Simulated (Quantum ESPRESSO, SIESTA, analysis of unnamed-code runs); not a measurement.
## CaF2 (Fm-3m):K_Ca, a ladder of methods on one cell (SIESTA)

Question: at which Fermi levels does K_Ca in CaF2 (Fm-3m) change its charge, and how much of the answer depends on the k-points? The model is a cell of 81 host atoms with 1 Ca taken out and 1 K put in.

Calculated with SIESTA 5.4.2; SIESTA numerical-orbital DFT, PBEsol, DZP basis, PseudoDojo 0.4.1 potentials converted to PSML; charged supercells in a uniform background, point-charge correction with alignment at far sites.

## 1. The starting structure

The cell holds 81 atoms: 26 Ca, 54 F and 1 K. Cell: a = 11.690 Å, b = 11.690 Å, c = 11.690 Å, α = 60.0°, β = 60.0°, γ = 60.0°. It derives from CaF2 (space group Fm-3m). Nearest the centre at fractional (0.333, 0.667, 0.667): K52 at 0.00 Å, F23 at 2.39 Å, F51 at 2.39 Å, F17 at 2.39 Å, F27 at 2.39 Å, F41 at 2.39 Å, F45 at 2.39 Å, F14 at 2.39 Å.

Coordinates:

```xyz
81
Lattice="0.0005 8.2661 8.2661 8.2661 0.0005 8.2661 8.2661 8.2661 0.0005" Properties=species:S:1:pos:R:3 pbc="T T T"
Ca    0.0000    0.0000    0.0000
F     4.1332    4.1332    4.1332
F     1.3777    1.3777    1.3777
Ca    2.7554    2.7554    0.0002
F     6.8886    6.8886    4.1333
F     4.1331    4.1331    1.3779
Ca    5.5108    5.5108    0.0003
F     9.6439    9.6439    4.1335
F     6.8885    6.8885    1.3780
Ca    2.7554    0.0002    2.7554
F     6.8886    4.1333    6.8886
F     4.1331    1.3779    4.1331
Ca    5.5108    2.7555    2.7555
F     9.6439    6.8887    6.8887
F     6.8885    4.1333    4.1333
Ca    8.2661    5.5109    2.7557
F    12.3993    9.6441    6.8889
F     9.6439    6.8886    4.1334
Ca    5.5108    0.0003    5.5108
F     9.6439    4.1335    9.6439
F     6.8885    1.3780    6.8885
Ca    8.2661    2.7557    5.5109
F    12.3993    6.8889    9.6441
F     9.6439    4.1334    6.8886
Ca   11.0215    5.5111    5.5111
F    15.1547    9.6443    9.6443
F    12.3992    6.8888    6.8888
Ca    0.0002    2.7554    2.7554
F     4.1333    6.8886    6.8886
F     1.3779    4.1331    4.1331
Ca    2.7555    5.5108    2.7555
F     6.8887    9.6439    6.8887
F     4.1333    6.8885    4.1333
Ca    5.5109    8.2661    2.7557
F     9.6441   12.3993    6.8889
F     6.8886    9.6439    4.1334
Ca    2.7555    2.7555    5.5108
F     6.8887    6.8887    9.6439
F     4.1333    4.1333    6.8885
Ca    5.5109    5.5109    5.5109
F     9.6441    9.6441    9.6441
F     6.8886    6.8886    6.8886
Ca    8.2663    8.2663    5.5111
F    12.3995   12.3995    9.6443
F     9.6440    9.6440    6.8888
Ca    5.5109    2.7557    8.2661
F     9.6441    6.8889   12.3993
F     6.8886    4.1334    9.6439
Ca    8.2663    5.5111    8.2663
F    12.3995    9.6443   12.3995
F     9.6440    6.8888    9.6440
K    11.0217    8.2664    8.2664
F    15.1549   12.3996   12.3996
F    12.3994    9.6442    9.6442
Ca    0.0003    5.5108    5.5108
F     4.1335    9.6439    9.6439
F     1.3780    6.8885    6.8885
Ca    2.7557    8.2661    5.5109
F     6.8889   12.3993    9.6441
F     4.1334    9.6439    6.8886
Ca    5.5111   11.0215    5.5111
F     9.6443   15.1547    9.6443
F     6.8888   12.3992    6.8888
Ca    2.7557    5.5109    8.2661
F     6.8889    9.6441   12.3993
F     4.1334    6.8886    9.6439
Ca    5.5111    8.2663    8.2663
F     9.6443   12.3995   12.3995
F     6.8888    9.6440    9.6440
Ca    8.2664   11.0217    8.2664
F    12.3996   15.1549   12.3996
F     9.6442   12.3994    9.6442
Ca    5.5111    5.5111   11.0215
F     9.6443    9.6443   15.1547
F     6.8888    6.8888   12.3992
Ca    8.2664    8.2664   11.0217
F    12.3996   12.3996   15.1549
F     9.6442    9.6442   12.3994
Ca   11.0218   11.0218   11.0218
F    15.1550   15.1550   15.1550
F    12.3995   12.3995   12.3995
```

Known beforehand: the electronic dielectric constant, 2.32, and the static one, 8.09, from a response run on this crystal (DFPT, PBEsol, Quantum ESPRESSO) at that run's own cell.

The cell's shortest repeat is 11.7 Å.

The primitive cell was relaxed at this level beforehand, to 41.83 Å³.

The defect-free supercell was relaxed beforehand, from displaced atoms: they ended at most 0.01 Å from the sites they started about, so the symmetric structure holds.

## 2. Band edges

Levels are counted from the valence top, which comes from the unit cell, dense mesh; the energy of the host comes from the defect-free supercell at the defects' own k-points, so that the host's part of the sampling error cancels.

host.fdf

```
SystemName                      CaF2
SystemLabel                     host
NumberOfSpecies                 2
NumberOfAtoms                   3
%block ChemicalSpeciesLabel
  1   20 Ca
  2    9 F
%endblock ChemicalSpeciesLabel
LatticeConstant                 1.0 Ang
%block LatticeVectors
     0.000158000     2.755377000     2.755377000
     2.755377000     0.000158000     2.755377000
     2.755377000     2.755377000     0.000158000
%endblock LatticeVectors
AtomicCoordinatesFormat         Fractional
%block AtomicCoordinatesAndAtomicSpecies
     0.000000000     0.000000000     0.000000000  1
     0.750001270     0.750001270     0.750001270  2
     0.249998730     0.249998730     0.249998730  2
%endblock AtomicCoordinatesAndAtomicSpecies
%block kgrid.MonkhorstPack
   10   0   0  0.00
    0  10   0  0.00
    0   0  10  0.00
%endblock kgrid.MonkhorstPack
XC.Functional                   GGA
XC.Authors                      PBEsol
PAO.BasisSize                   DZP
PAO.EnergyShift                 0.005 Ry
Mesh.Cutoff                     300 Ry
OccupationFunction              FD
ElectronicTemperature           0.01 eV
MaxSCFIterations                150
SCF.MustConverge                true
SCF.Mixer.Method                Pulay
SCF.Mixer.Weight                0.2
SCF.Mixer.History               10
SCF.DM.Tolerance                1.0e-4
SCF.H.Tolerance                 1.0e-3 eV
WriteForces                     true
Charge.Mulliken                 end
```

Started as:

```sh
$ OMP_NUM_THREADS=1 siesta host.fdf > host.out
```

Log:

```text
Version         : 5.4.2

                           ***********************
                           *  WELCOME TO SIESTA  *
                           ***********************

[...]
reinit: Reading from file host.fdf

reinit: -----------------------------------------------------------------------
reinit: System Name: CaF2
reinit: -----------------------------------------------------------------------
reinit: System Label: host
reinit: -----------------------------------------------------------------------

initatom: Reading input for the pseudopotentials and atomic orbitals ----------
Species number:   1 Atomic number:   20 Label: Ca
Species number:   2 Atomic number:    9 Label: F

[... pseudopotential checks and orbital generation ...]

prinput: Basis input

PAO.BasisType split

%block ChemicalSpeciesLabel
    1   20 Ca                      # Species index, atomic number, species label
    2    9 F                       # Species index, atomic number, species label
%endblock ChemicalSpeciesLabel

%block PAO.Basis                 # Define Basis set
# WARNING: This information might be incomplete!
[...]
(Free)E + p*V (eV/cell)    -2393.3425
Target enthalpy (eV/cell)    -2393.3385
[...]
siesta: Final energy (eV):
siesta:  Band Struct. =    -510.388188
siesta:       Kinetic =    1243.194237
siesta:       Hartree =     615.950871
siesta:         Exch. =    -461.727381
siesta:         Corr. =     -33.750327
siesta:   Exch.-corr. =    -495.477708
siesta:  Ion-electron =   -2459.297160
siesta:       Ion-ion =   -1297.708697
siesta:         Total =   -2393.338457
siesta:         Fermi =      -6.660016
[...]
siesta: Stress tensor (static) (eV/Ang**3):
siesta:     0.000095   -0.000019   -0.000019
siesta:    -0.000019    0.000095   -0.000019
siesta:    -0.000019   -0.000019    0.000095
[...]
siesta: Cell volume =         41.834610 Ang**3
[...]
siesta: Pressure (static):
siesta:                Solid            Molecule  Units
siesta:          -0.00000104         -0.00000112  Ry/Bohr**3
siesta:          -0.00009549         -0.00010248  eV/Ang**3
siesta:          -0.15299696         -0.16419789  kBar
[...]
mulliken: Qtot =       24.000

Mulliken Atomic Populations:
Atom #   charge [q] valence [e]  Species
     1     1.298671    8.701329  Ca
     2    -0.649335    7.649335  F
     3    -0.649335    7.649335  F
 Total     0.000000

Job completed
```

It took 14 s on 1 MPI rank of Arm Neoverse V1, shared host; peak memory 0.19 GiB.

The gap at this level is 6.52 eV.

Test of the sampling: at one point at (¼, ¼, ¼) the host's energy lies 1 meV an atom below its value on the primitive cell's dense mesh, close enough for the relaxations.

(Continued in part 2 of 3.)

[Logs are printed without paths, hosts, clocks, repeated set-up lines and the standing remarks that a program may print on its own settings, such as how far it seeks lower states.]

[Hosts, paths, dates, database ids (printed as entryN), source tags and the programs' standing remarks are cut or masked in the printed files.]

[For some hosts the program warned that the k-mesh of the response run may be too coarse for force constants and the static dielectric constant; such warnings are not shown here.]

[Charge tables in the logs are Mulliken or Hirshfeld populations, whose sizes and signs can differ; where basis functions stand at a vacancy, SIESTA counts their charge against the missing atom's valence.]

[In relaxation paths of CP2K, step 0 can be the structure after the first move, since the trajectory file begins there, and the last row can be the final structure solved once more.]

[This study's Quantum ESPRESSO runs used version 7.5.]
